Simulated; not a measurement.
# One crystal, many levels of theory: MgIn2S4 (Fd-3m), part 2 of 2

Wanted: a ladder of band gaps for MgIn2S4 (Fd-3m), from density functionals to G0W0.

Density functionals, hybrids and G0W0, plane waves, PAW. Known limits of the many-body steps: finite bands, screening cutoff and k mesh; no spin-orbit coupling in G0W0; d shells not analysed.

So far. Step 4 (HSE06 on the 2×2×2 mesh): Over mesh and listed points the gap is 2.894 eV, direct, at k = Γ. HSE06 against PBEsol: 2.894 − 1.839 = +1.055 eV. The runs also differ in mesh (4×4×4 and 2×2×2), so how much of this comes from the functional alone is not known. Step 5 (G0W0@PBEsol, 2×2×2 mesh, 3600 empty bands, screening to …): Over all 3 irreducible mesh points the G0W0 gap is 2.874 eV, direct, at k = Γ. The PBEsol gap of this run on the mesh is 1.821 eV.

In doubt: masses and optical values from hybrid runs of this build are listed as unsure (step 6), which bears on the screening that GW takes from such a start.

### 6. G0W0@HSE06, 2×2×2 mesh, 1959 empty bands, screening to 200 eV, hard PAW files

This step: G0W0 on HSE06, plane waves, PAW.

File input.yaml:

```yaml
crystal:
  lattice:
    - [0.0, 5.3435, 5.3435]
    - [5.3435, 0.0, 5.3435]
    - [5.3435, 5.3435, 0.0]
  atoms:
    - { symbol: Mg, position: [0.0, 0.0, 0.0] }
    - { symbol: Mg, position: [0.25, 0.25, 0.25] }
    - { symbol: In, position: [0.625, 0.625, 0.625] }
    - { symbol: In, position: [0.125, 0.625, 0.625] }
    - { symbol: In, position: [0.625, 0.625, 0.125] }
    - { symbol: In, position: [0.625, 0.125, 0.625] }
    - { symbol: S, position: [0.384, 0.384, 0.384] }
    - { symbol: S, position: [0.402, 0.866, 0.866] }
    - { symbol: S, position: [0.384, 0.384, 0.848] }
    - { symbol: S, position: [0.866, 0.402, 0.866] }
    - { symbol: S, position: [0.848, 0.384, 0.384] }
    - { symbol: S, position: [0.866, 0.866, 0.866] }
    - { symbol: S, position: [0.384, 0.848, 0.384] }
    - { symbol: S, position: [0.866, 0.866, 0.402] }
kpoints:
  mp_grid: { grid: [2, 2, 2] }
hamiltonian:
  xc: hse06
  pseudopotentials: { kind: paw, source: dft }
scf:
  occupations: { method: fixed }
gw:
  n_empty_bands: 1959
  ecut_chi: 200
  qp_bands: [v2, c2]
  qp_kpoints: band_edges
  screening: { model: contour_deformation }
```

Launch:

```sh
$ dft run input.yaml --threads 3 --pin off --max-ram 64512MiB --backend cuda --events-out ev --progress --plain --runs-dir out --devices 1 --max-vram 24GiB  # rebuilt from the run's record
```

Numbers of over 12 decimals in the logs are rounded to 6 here.

Log:

```text
GPUs: using 1 of 1 available (devices: 1).
[...]
GPU FFT provider: cuFFT
GPU libraries: cuBLAS 13.8.2, cuFFT 12.4.0, cuSOLVER 12.3.4
Crystal: 14 atoms, lattice volume = 305.146 Å³
Basis set: ecut = 710 eV, 13323 PW (Γ)
Bands: 92, of which v1, the nominal top of the filled ones, is band 76 counted from 1 (75 counted from 0)
Symmetry: 48 space group operations
[...]
k-points: 3 of 8
[...]
1    77     10.5357    -9.2144    -4.0302   -13.3318  0.8113    10.6229    10.6228  root
     1    78     10.5357    -9.2144    -4.0302   -13.3318  0.8113    10.6229    10.6228  root
     2    75      6.1363   -18.7641     1.8015   -16.5093  0.7829     5.6808     5.6830  root
     2    76      6.1363   -18.7641     1.8015   -16.5093  0.7829     5.6808     5.6830  root
     2    77     10.9003    -9.5011    -4.1431   -13.7262  0.8091    10.9823    10.9823  root
     2    78     10.9003    -9.5011    -4.1431   -13.7262  0.8091    10.9823    10.9823  root
[key lines of the parts left out:]
Free energy (F): -46965.140879 eV
Fermi energy:    6.269900 eV
```

The job ended after 4.2 min (1 × NVIDIA H100 80GB HBM3 (shared by 3 runs) with 3 threads of AMD EPYC 7R13 (Zen 3), shared host; peak memory 5 GiB; 7.1 min of CPU time).

Numbers from this step:

```
bands summed                                    : 2035
RPA ε∞ on this mesh (eigenvalues)               : 5.325, 5.325, 5.325
plane waves in the screening matrix             : 1917
G0W0 gap over the corrected points              : 3.372 eV
k of the valence top                            : 0, 0, 0
k of the conduction bottom                      : 0, 0, 0
starting gap on the mesh                        : 2.896 eV
Z at the valence top                            : 0.7831
Z at the conduction bottom                      : 0.8217
least direct G0W0 gap over the corrected points : 3.372 eV
```

Over all 3 irreducible mesh points the G0W0 gap is 3.372 eV, direct, at k = Γ. The HSE06 gap of this run on the mesh is 2.896 eV. The two states that bound the G0W0 gap lie that far apart at the start, so the correction of the gap is 3.372 − 2.896 = +0.476 eV. G0W0@HSE06 against G0W0@PBEsol with 2035 bands (a further run, in the table below): 3.372 − 2.846 = +0.526 eV, with the same mesh, files and cutoffs, and both edges at the same k points. The program's warnings for this run: pass exchange span declined.

### 7. All levels together

Each gap is the least one over the points named; times are wall times on shared hosts, not benchmarks. A G0W0 time includes the run's own self-consistent start. Runs with listed points see these and the mesh alone, so an edge that moves elsewhere is missed. Rows marked * are further runs, not shown as steps, whose inputs differ from the G0W0 step on the same start in the columns given; solver thresholds can differ too.

```
       level   mesh       files, cutoff  bands summed, screening                         points  gap (eV)  valence top  conduction bottom  least direct gap (eV)     time
      PBEsol  4×4×4  soft_2 PAW, 420 eV                        -                  mesh and path     1.839            Γ                  Γ                  1.839    4.7 s
  PBEsol+SOC  4×4×4  soft_2 PAW, 420 eV                        -         mesh and listed points     1.820            Γ                  Γ                  1.820    5.7 s
       HSE06  2×2×2  soft_2 PAW, 420 eV                        -         mesh and listed points     2.894            Γ                  Γ                  2.894     24 s
G0W0@PBEsol*  2×2×2    hard PAW, 710 eV              986, 120 eV  all 3 irreducible mesh points     2.785            Γ                  Γ                  2.785     18 s
G0W0@PBEsol*  2×2×2    hard PAW, 710 eV             2035, 200 eV  all 3 irreducible mesh points     2.846            Γ                  Γ                  2.846     34 s
 G0W0@PBEsol  2×2×2    hard PAW, 710 eV             3676, 300 eV  all 3 irreducible mesh points     2.874            Γ                  Γ                  2.874     79 s
G0W0@PBEsol*  4×4×4    hard PAW, 710 eV              986, 120 eV  all 8 irreducible mesh points     2.851            Γ                  Γ                  2.851  1.9 min
  G0W0@HSE06  2×2×2    hard PAW, 710 eV             2035, 200 eV  all 3 irreducible mesh points     3.372            Γ                  Γ                  3.372  4.2 min
```

### 8. Outcome

| Quantity | Value |
| --- | --- |
| PBEsol, over mesh and path | 1.839 eV |
| PBEsol+SOC, over mesh and listed points | 1.820 eV |
| HSE06, over mesh and listed points | 2.894 eV |
| G0W0@PBEsol (3676 bands, 2×2×2), over all 3 irreducible mesh points | 2.874 eV |
| G0W0@HSE06, over all 3 irreducible mesh points | 3.372 eV |
| known limits | finite bands, screening cutoff and k mesh; no spin-orbit coupling in G0W0; d shells not analysed |

In words: The rows run from 1.820 eV (PBEsol+SOC) to 3.372 eV (G0W0@HSE06). They differ in mesh, files, plane-wave cutoff, bands and screening cutoff of G0W0 and the points over which the gap was sought as well as in level, so only pairs that share these are like for like. PBEsol+SOC against PBEsol: 1.820 − 1.839 = −0.019 eV, with the same mesh, set of files (read in its fully relativistic form for the spin-orbit run) and cutoff, and both edges at the same k points. The spin-orbit run sees mesh and listed points alone, so its gap is an upper bound: the coupling can move an edge off these points, and the change over the zone, its sign included where it is small, is not known. G0W0@HSE06 against G0W0@PBEsol with 2035 bands: 3.372 − 2.846 = +0.526 eV, with the same mesh, files and cutoffs, and both edges at the same k points. G0W0@PBEsol (3676 bands, 2×2×2) moves the gap of its own start on the mesh by 2.874 − 1.821 = +1.053 eV, between the same two levels. Both edges that PBEsol shows over mesh and path lie at k points where levels were corrected. Levels at other points were not corrected, so a lower G0W0 gap elsewhere in the zone is not ruled out. G0W0@HSE06 moves the gap of its own start on the mesh by 3.372 − 2.896 = +0.476 eV, between the same two levels. Both edges that HSE06 shows over mesh and listed points lie at k points where levels were corrected. Levels at other points were not corrected, so a lower G0W0 gap elsewhere in the zone is not ruled out. What spin-orbit coupling does to the G0W0 levels was not computed, so no sum with the G0W0 gap is formed. For G0W0@PBEsol: from 986 bands and 120 eV to 3676 bands and 300 eV the gap moves by 2.874 − 2.785 = +0.089 eV (rung by rung 2.785, 2.846, 2.874 eV); bands and screening cutoff rise together, so their parts are not told apart. A line in one over the bands through the two highest rungs gives 2.874 + (2.874 − 2.846) × 2035 / (3676 − 2035) = 2.909 eV, and through the pair below 2.846 + (2.846 − 2.785) × 986 / (2035 − 986) = 2.903 eV. The two agree within 0.03 eV and the same two states bound the gap in each rung, so 2.909 eV is taken as an estimate of the limit on this mesh. The other G0W0 rows are shown at one basis each (2035 bands), so their distance from the limit is not known here. With the 4×4×4 mesh in place of the 2×2×2 mesh and all else as in the G0W0@PBEsol row with 986 bands, the gap differs by 2.851 − 2.785 = +0.066 eV, and that of the start by 1.840 − 1.821 = +0.019 eV. For G0W0@HSE06: the program's warnings for this run: pass exchange span declined. The G0W0 runs are scalar-relativistic. One-shot GW is known to converge slowly in bands for compounds with shallow d shells. The cell holds In; the filling of the d shell and its place against the gap were not analysed here. G0W0 is shown with one set of atomic data (hard PAW), so the error from the files is not known here.

[Paths, hosts, dates, memory and timing lines, banners, echoed tables and standing remarks are left out of the program output.]

[Logs are printed without paths, hosts, clocks, repeated set-up lines and the standing remarks that a program may print on its own settings, such as how far it seeks lower states.]

[Runs of the session that timed out or met a known fault of the program may be left out.]

[Cells called generated may have been cut or substituted from an entry of the Crystallography Open Database or the Materials Project.]

[Hosts, paths, dates, database ids (printed as entryN), source tags and the programs' standing remarks are cut or masked in the printed files.]

[Where an RPA ε∞ is given, it is that of the G0W0 mesh and is not shown converged in it. Names of k-points follow the symmetry that the program found, which can be lower than the space group named. Band edges on a path are those of the sampled points; other points can move an edge, and change direct to indirect where valleys lie close.]

[Hybrid gaps are those of their k-mesh and are not shown converged in it.]
